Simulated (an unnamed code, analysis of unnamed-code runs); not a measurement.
# V_H in MgH2 (P4_2/mnm), charge 0

Aim: the structure, spin and electronic states of V_H in MgH2 (P4_2/mnm) with charge 0. The model is a cell of 144 host atoms with 1 H taken out.

Main program and level: unnamed code; plane-wave PAW DFT, PBEsol; relaxation and single points of a defect supercell.

## 1. Set-up

The cell holds 143 atoms: 48 Mg and 95 H. Cell: a = 10.787 Å, b = 16.181 Å, c = 12.663 Å, α = 54.1°, β = 54.1°, γ = 71.9°. It derives from MgH2 (space group P4_2/mnm). Nearest the centre at fractional (0.473, 0.518, 0.625): Mg108 at 1.93 Å, Mg40 at 1.95 Å, Mg134 at 1.95 Å, H47 at 2.48 Å, H42 at 2.74 Å, H45 at 2.74 Å, H140 at 2.74 Å, H124 at 2.74 Å.

The host's dielectric constants go in as inputs: (4.16, 4.16, 4.21) for the electrons alone, (11.89, 11.89, 8.50) with the ions, from a response run on this crystal (DFPT, PBEsol) at that run's own cell.

The cell's shortest repeat is 10.8 Å.

Spin is on, and the cell's moment is fixed at 1 μB.

## 2. Relaxation, PBEsol

Each atom starts 0.05 Å or so off its site in a random direction. Forces are taken at the zone centre alone. The electron count is odd, so at least one spin is unpaired; this run locks the moment at 1 μB.

Contents of q0_M1.relax_smeared/input.yaml:

```yaml
crystal:
  lattice:
    - [0.0, 4.47718515, 3.0077407]
    - [4.47718515, 0.0, 3.0077407]
    - [4.47718515, 4.47718515, 0.0]
  atoms:
    - { symbol: Mg, position: [0.25, 0.25, 0.25] }
    - { symbol: Mg, position: [0.75, 0.75, 0.75] }
    - { symbol: Mg, position: [0.0, 0.0, 0.0] }
    - { symbol: Mg, position: [0.5, 0.5, 0.5] }
    - { symbol: H, position: [0.0, 0.0, 0.69554375] }
    - { symbol: H, position: [0.5, 0.5, 0.19554375] }
    - { symbol: H, position: [0.44554375, 0.05445625, 0.75] }
    - { symbol: H, position: [0.94554375, 0.55445625, 0.25] }
    - { symbol: H, position: [0.0, 0.0, 0.30445625] }
    - { symbol: H, position: [0.5, 0.5, 0.80445625] }
    - { symbol: H, position: [0.05445625, 0.44554375, 0.75] }
    - { symbol: H, position: [0.55445625, 0.94554375, 0.25] }
  supercell: [2, 3, 2]
  defects: [{ vacancy: 43 }]
basis:
  ecutwfc: 420
  xc_grid: 2
hamiltonian:
  xc: pbesol
kpoints:
  mp_grid: { grid: [1, 1, 1] }
magnetization:
  spin_polarized: true
  initial_magnetization: 1
  spin_locking: { lock_magnetization: hard }
scf:
  occupations: { method: fermi_dirac, width: 0.01 }
  max_iter: 60
output:
  forces: true
  charged_corrections: { epsilon: [4.16, 4.16, 4.21], static_epsilon: [11.89, 11.89, 8.5] }
relax:
  f_tol: 0.01
  max_steps: 80
  random_displacement: { amplitude: 0.05, seed: 7 }
checkpoint:
  write: "../q0_M1.relax_smeared.run"
  compress: false
  write_wavefunctions: true
  write_every: 100000
```

Run with:

```bash
$ dft run input.yaml --threads 4 --pin off --max-ram 7536MiB --backend cpu --events-out ev --progress --plain --runs-dir out
```

Numbers of over 12 decimals in the logs are rounded to 6 here.

The program printed:

```text
[... repeated set-up lines and file paths are left out, and long positions are rounded to six places ...]
Engine: dft, x86_64-unknown-linux-gnu
Pseudopotentials: kind: paw
Pseudopotential: Mg, paw, valence charge 10, recommended cutoff 420 eV (normal), Mg.paw
Pseudopotential: H, paw, valence charge 1, recommended cutoff 420 eV (normal), H.paw
Functional definition: PBEsol
  exchange = pbesol_x
  correlation = pbesol_c
Crystal: 143 atoms, lattice volume = 1446.977 Å³
Basis set: ecut = 420 eV, 28237 PW (Γ), exchange–correlation on 150×240×180 points (8 copies of the dense FFT grid, shifted against one another)
Bands: 431, of which v1, the nominal top of the filled ones, is band 288 counted from 1 (287 counted from 0)
Symmetry: 1 space group operations
k-points: 1
Non-local potential: Mg, projectors of the file, l = 0: 3, l = 1: 2, l = 2: 1
Non-local potential: H, projectors of the file, l = 0: 2, l = 1: 1
PAW form: soft (Blöchl's): semilocal exchange-correlation on the pseudo side does not see the compensation charge
PAW frozen core: Mg, regenerated for the run's functional, and the local potential with it (the file was generated under x = pbe(κ = 0.804, μ = 0.219515), c = pbe(β = 0.066725))
PAW one-centre angular grid: Mg, 110 points (default); XC on 64 Gauss nodes
PAW one-centre angular grid: H, 110 points (default); XC on 64 Gauss nodes
Initial density: superposition of atomic densities (chi_scale 0.1, normalization cell, long waves kept (reshape's long-wave potential 0.02 eV rms))
Starting moments: Σ|m| = 1 μB on 143 of 143 sites
Initial wavefunctions: pseudopotential atomic-orbital guess
Functional: x = pbesol(κ = 0.804, μ = 0.123457), c = pbesol(β = 0.046)
SCF iter   1: F=—  HF=-93318.986339 eV  |F-HF|=—  |Δ(HF+E_count)|=         —  Δρ=3.95e-2 (↑3.94e-2 ↓3.95e-2)  dr2=8.12e1  dr2_m=4.38e-2  M=1.000 μB ∫|m|=1.035 μB  β_m=0.30  ethr=3.10e-3  ⟨swp⟩=6.0  Hψ=3904  notcnv=0  defer=143
preconditioner: auto → Resta (q_TF=auto, 2.339 Å⁻¹)  ε∞=2.7  [insulator: Δε(μ)=0.826 eV  Ē_g=10.470 eV  σ=0.010 eV  W_gap=1.00  n_scr=296 (ndim 8)  ℏωp=13.5 eV  f_vac=0.000  D(μ)=0.00/eV (n_scr^D=0)  ε∞_Penn≈2.7]
spin=Collinear: Resta preconditioning applied to the charge; magnetization (m = ρ↑ − ρ↓) channel mixes plain (no charge-response kernel on spin).
SCF iter   2: F=—  HF=-93303.003947 eV  |F-HF|=—  |Δ(HF+E_count)|=    1.60e1  Δρ=2.66e-2 (↑2.65e-2 ↓2.66e-2)  dr2=3.87e1  dr2_m=2.62e-2  M=1.000 μB ∫|m|=1.031 μB  β_m=0.63  ethr=3.10e-3  ⟨swp⟩=2.0  Hψ=1001  notcnv=0  defer=278
SCF iter   3: F=—  HF=-93288.894332 eV  |F-HF|=—  |Δ(HF+E_count)|=    1.41e1  Δρ=2.59e-3 (↑2.59e-3 ↓2.55e-3)  dr2=2.05e-1  dr2_m=5.18e-4  M=1.000 μB ∫|m|=1.047 μB  β_m=0.69  ethr=3.10e-3  ⟨swp⟩=2.5  Hψ=989  notcnv=0  defer=278
SCF iter   4: F=—  HF=-93288.969551 eV  |F-HF|=—  |Δ(HF+E_count)|=   7.52e-2  Δρ=9.22e-4 (↑9.22e-4 ↓9.11e-4)  dr2=2.14e-2  dr2_m=3.99e-5  M=1.000 μB ∫|m|=1.048 μB  β_m=0.80  ethr=3.56e-5  ⟨swp⟩=2.5  Hψ=1181  notcnv=0  defer=278
SCF iter   5: F=—  HF=-93288.985662 eV  |F-HF|=—  |Δ(HF+E_count)|=   1.61e-2  Δρ=7.77e-5 (↑7.72e-5 ↓7.77e-5)  dr2=2.19e-4  dr2_m=3.31e-7  M=1.000 μB ∫|m|=1.050 μB  β_m=0.90  ethr=3.73e-6  ⟨swp⟩=2.0  Hψ=784  notcnv=0  defer=278
SCF iter   6: F=—  HF=-93288.985769 eV  |F-HF|=—  |Δ(HF+E_count)|=   1.08e-4  Δρ=1.42e-5 (↑1.36e-5 ↓1.42e-5)  dr2=1.41e-5  dr2_m=7.76e-8  M=1.000 μB ∫|m|=1.050 μB  β_m=0.95  ethr=3.80e-8  ⟨swp⟩=2.0  Hψ=1160  notcnv=0  defer=278
SCF iter   7: F=-93288.985778 eV  HF=-93288.985779 eV  |F-HF|=3.22e-7  |Δ(HF+E_count)|=   9.30e-6  Δρ=3.05e-6 (↑2.97e-6 ↓3.05e-6)  dr2=1.02e-6  dr2_m=2.55e-9  M=1.000 μB ∫|m|=1.050 μB  ethr=4.35e-10  ⟨swp⟩=4.0  Hψ=2159  notcnv=0
SCF 1 converged in 7 iterations: F = -93288.985778 eV  dr2 = 1.02e-6
  greatest PAW one-centre occupation: 1.000 electrons in one spin orbital (limit 2), on the Mg atom at site 119 (counted from 0), in its partial waves of l = 0
relax step   1: F+E_penalty+E_count = -93288.98577840 eV  Δ(F+E_penalty+E_count) = +0.000e0 eV  max|allowed force component| = 6.012e-1 eV/Å  Δτ_max = 0.0000 Å  (7 SCF iters, dr2 threshold 2.50e-6 eV, accepted)
[... the SCF cycles and remarks between the steps are left out from here to the last step ...]
relax step   2: F+E_penalty+E_count = -93289.55990441 eV  Δ(F+E_penalty+E_count) = -5.741e-1 eV  max|allowed force component| = 4.073e-1 eV/Å  Δτ_max = 0.1262 Å  (5 SCF iters, dr2 threshold 2.26e-5 eV, accepted)
relax step   3: F+E_penalty+E_count = -93289.90735057 eV  Δ(F+E_penalty+E_count) = -3.474e-1 eV  max|allowed force component| = 1.448e-2 eV/Å  Δτ_max = 0.0842 Å  (5 SCF iters, dr2 threshold 1.04e-5 eV, accepted)
relax step   4: F+E_penalty+E_count = -93289.90735114 eV  Δ(F+E_penalty+E_count) = -5.630e-7 eV  max|allowed force component| = 1.456e-2 eV/Å  Δτ_max = 0.0000 Å  (3 SCF iters, accepted)
SCF iter   1: F=—  HF=-93289.909021 eV  |F-HF|=—  |Δ(HF+E_count)|=         —  Δρ=2.00e-4 (↑2.00e-4 ↓1.99e-4)  dr2=1.77e-3  dr2_m=7.85e-7  M=1.000 μB ∫|m|=1.051 μB  β_m=0.30  ethr=3.61e-6  ⟨swp⟩=6.0  Hψ=2020  notcnv=0  defer=278
SCF iter   2: F=—  HF=-93289.908799 eV  |F-HF|=—  |Δ(HF+E_count)|=   2.23e-4  Δρ=1.43e-4 (↑1.43e-4 ↓1.42e-4)  dr2=9.07e-4  dr2_m=4.22e-7  M=1.000 μB ∫|m|=1.051 μB  β_m=0.65  ethr=3.07e-7  ⟨swp⟩=1.0  Hψ=992  notcnv=0  defer=278
SCF iter   3: F=—  HF=-93289.908567 eV  |F-HF|=—  |Δ(HF+E_count)|=   2.32e-4  Δρ=7.58e-6 (↑7.57e-6 ↓7.58e-6)  dr2=3.50e-6  dr2_m=3.19e-9  M=1.000 μB ∫|m|=1.051 μB  β_m=0.77  ethr=1.58e-7  ⟨swp⟩=2.0  Hψ=819  notcnv=0  defer=278
SCF iter   4: F=—  HF=-93289.908483 eV  |F-HF|=—  |Δ(HF+E_count)|=   8.36e-5  Δρ=2.52e-6 (↑2.47e-6 ↓2.52e-6)  dr2=2.75e-7  dr2_m=3.03e-10  M=1.000 μB ∫|m|=1.051 μB  β_m=0.89  ethr=6.09e-10  ⟨swp⟩=2.0  Hψ=1058  notcnv=0  defer=278
SCF iter   5: F=-93289.908483 eV  HF=-93289.908483 eV  |F-HF|=1.82e-9  |Δ(HF+E_count)|=   8.59e-8  Δρ=3.25e-7 (↑3.18e-7 ↓3.25e-7)  dr2=4.85e-9  dr2_m=1.67e-11  M=1.000 μB ∫|m|=1.051 μB  ethr=1.74e-11  ⟨swp⟩=3.0  Hψ=1969  notcnv=0
SCF 5 converged in 5 iterations: F = -93289.908483 eV  dr2 = 4.85e-9
relax step   5: F+E_penalty+E_count = -93289.90848307 eV  Δ(F+E_penalty+E_count) = -1.132e-3 eV  max|allowed force component| = 7.521e-3 eV/Å  Δτ_max = 0.0065 Å  (5 SCF iters, accepted)
NSCF: frozen V_eff on 1 k-points
the band table was solved once a step of the walk had ended and its energy, with any forces and stress, was formed, with the checks that follow a solve (3439 applications of the Hamiltonian). They found nothing against the state; [...]
SCF converged after 5 iterations
Magnetization: 1.0000 μB (288.0000 up, 287.0000 down)
Absolute magnetization: 1.0508 μB (∫|ρ↑−ρ↓|, with the PAW one-centre terms)
Spin contamination: 0.0022 ħ² per cell (⟨S²⟩ above its minimum at these occupations)
Per-site moments (μB) at R_I (Å): [(0.000114717, 0.795015), (7.041935628249346e-5, 0.795461), (1.5310462530002923e-5, 0.795392), [... 140 left out ...]
Free energy (F): -93289.908483 eV
Harris-Foulkes:  -93289.908483 eV  (|F-HF|=1.82e-9)
Internal energy: -93289.908483 eV  (E = F + TS)
E sigma→0 (E₀):  -93289.908483 eV
Fermi energy:    4.686803 (↑ 4.895403, ↓ 3.594080) eV
--- Per-component energies (eV) ---
  E_band       = -17905.586785
  E_kinetic    = 4951.348606
  E_local      = -82462.416905  (includes V_loc(G=0)·N_el)
  E_nonlocal   = 4730.793969
  E_hartree    = 29549.278787
  E_xc         = -2233.065785
  E_vxc        = -2902.314566  (∫ρ·V_xc dr)
  E_paw        = -13532.985249  (= ΣΔE_a)
  E_vpaw       = -1321.433396  (= ΣTr[D̂ρ^β])
  E_aug_tail   = -0.122268  (compensation charges beyond the density's cutoff)
  E_ewald      = -34295.565027
  E_core_change = 2.825389  (= ΣΔE_core)
  E_smearing   = -0.000000  (= −TS)
  E_closure    = -0.000000  (closes the sum)
  Σ components = -93289.908483   (vs F -93289.908483, Δ=0.00e0)
--- Forces (eV/Å), atoms counted from 1 ---
  atom   1  Mg     0.00683826     0.00116613     0.00232897
  atom   2  Mg    -0.00025866    -0.00291521     0.00111218
  [... 37 atoms left out ...]
  atom  40  Mg     0.00399701     0.00012432    -0.00077376
  [... 1 atom left out ...]
  atom  42  H      0.00010049     0.00003521     0.00188206
  [... 2 atoms left out ...]
  atom  45  H     -0.00390456    -0.00083127     0.00108587
  [... 1 atom left out ...]
  atom  47  H      0.00094097    -0.00177221    -0.00091125
  [... 57 atoms left out ...]
  atom 105  H      0.00221284     0.00182892    -0.00236026
  [... 2 atoms left out ...]
  atom 108  Mg     0.00167535    -0.00083412     0.00033113
  [... 3 atoms left out ...]
  atom 112  H      0.00135838    -0.00092395     0.00127484
  atom 113  H     -0.00080997    -0.00232460    -0.00293709
  [... 2 atoms left out ...]
  atom 116  H      0.00260933    -0.00104068     0.00218063
  [... 17 atoms left out ...]
  atom 134  Mg    -0.00018590     0.00123393    -0.00139945
  [... 9 atoms left out ...]
  max |Σ_I F_I| component: 1.39e-5 eV/Å
--- Band table (eV) ---
  k-point 0 ↑: bands = ["-71.3803", "-71.3487", "-71.3470", "-71.2868", [... 423 left out ...] "12.9369", "12.9515", "13.0355", "13.0766"]
  k-point 0 ↓: bands = ["-71.3614", "-71.3305", "-71.3291", "-71.2839", [... 423 left out ...] "12.9714", "12.9826", "13.0535", "13.0876"]
--- Relaxed structure (5 steps of the walk, 5 accepted, 0 SCFs on fresh bases) ---
  F+E_penalty+E_count = -93289.90848307 eV   max|allowed force component| = 7.521e-3 eV/Å
  atoms:
    - { symbol: Mg, position: [0.125254, 0.083193, 0.124858] }
    - { symbol: Mg, position: [0.374715, 0.250095, 0.375177] }
    [... 37 atoms left out ...]
    - { symbol: Mg, position: [0.248810, 0.498849, 0.751398] }
    [... 1 atom left out ...]
    - { symbol: H, position: [0.251943, 0.497991, 0.598503] }
    [... 2 atoms left out ...]
    - { symbol: H, position: [0.250732, 0.498932, 0.902465] }
    [... 1 atom left out ...]
    - { symbol: H, position: [0.279971, 0.646771, 0.624672] }
    [... 57 atoms left out ...]
    - { symbol: H, position: [0.747959, 0.501635, 0.402234] }
    [... 2 atoms left out ...]
    - { symbol: Mg, position: [0.623547, 0.417874, 0.624930] }
    [... 3 atoms left out ...]
    - { symbol: H, position: [0.499022, 0.334161, 0.847783] }
    - { symbol: H, position: [0.748715, 0.500813, 0.597890] }
    [... 2 atoms left out ...]
    - { symbol: H, position: [0.497987, 0.335072, 0.652058] }
    [... 17 atoms left out ...]
    - { symbol: Mg, position: [0.501908, 0.667734, 0.498331] }
    [... 9 atoms left out ...]
```

Run time: 52 s. Hardware: 4 threads of Intel Xeon 6975P-C (Granite Rapids), shared host; peak memory 3.8 GiB; 3.3 min of CPU time.

Step by step:

```
step  energy less that of the first step (eV)  largest force component (eV/Å)
   1                                   0.0000                          0.6012
   2                                  -0.5741                          0.4073
   3                                  -0.9216                          0.0145
   4                                  -0.9216                          0.0146
   5                                  -0.9227                          0.0075
```

The atoms that moved most (Å, from the sites as typed, ahead of the random displacement):

```
 atom      dx      dy      dz  length
  H47  -0.027   0.021  -0.001   0.034
  H42  -0.021   0.023  -0.008   0.032
 H116   0.021  -0.020   0.002   0.029
 H105   0.021  -0.019   0.001   0.028
 H124  -0.016   0.019   0.005   0.025
Mg108   0.015  -0.014   0.001   0.021
Mg134  -0.001   0.001   0.020   0.020
 Mg40  -0.004   0.001  -0.019   0.019
```

The largest force component ends at 0.0075 eV/Å, within the tolerance of 0.01 eV/Å. The energy fell by 0.92 eV, counted from the randomly displaced start.

The atoms nearest to the centre after the run:

```
 atom  distance (Å)
Mg108         1.907
 Mg40         1.959
Mg134         1.963
  H47         2.442
 H116         2.717
 H105         2.721
  H42         2.728
 H113         2.730
 H112         2.731
 H124         2.731
  H45         2.735
 H140         2.739
```

(Part 1 of 2 ends here.)

[Logs are printed without paths, hosts, clocks, repeated set-up lines and the standing remarks that a program may print on its own settings, such as how far it seeks lower states.]

[Hosts, paths, dates, database ids (printed as entryN), source tags and the programs' standing remarks are cut or masked in the printed files.]

[A defect's name tells the site on which it was built; relaxed atoms can leave that site.]

[For some hosts the program warned that the k-mesh of the response run may be too coarse for force constants and the static dielectric constant; such warnings are not shown here.]
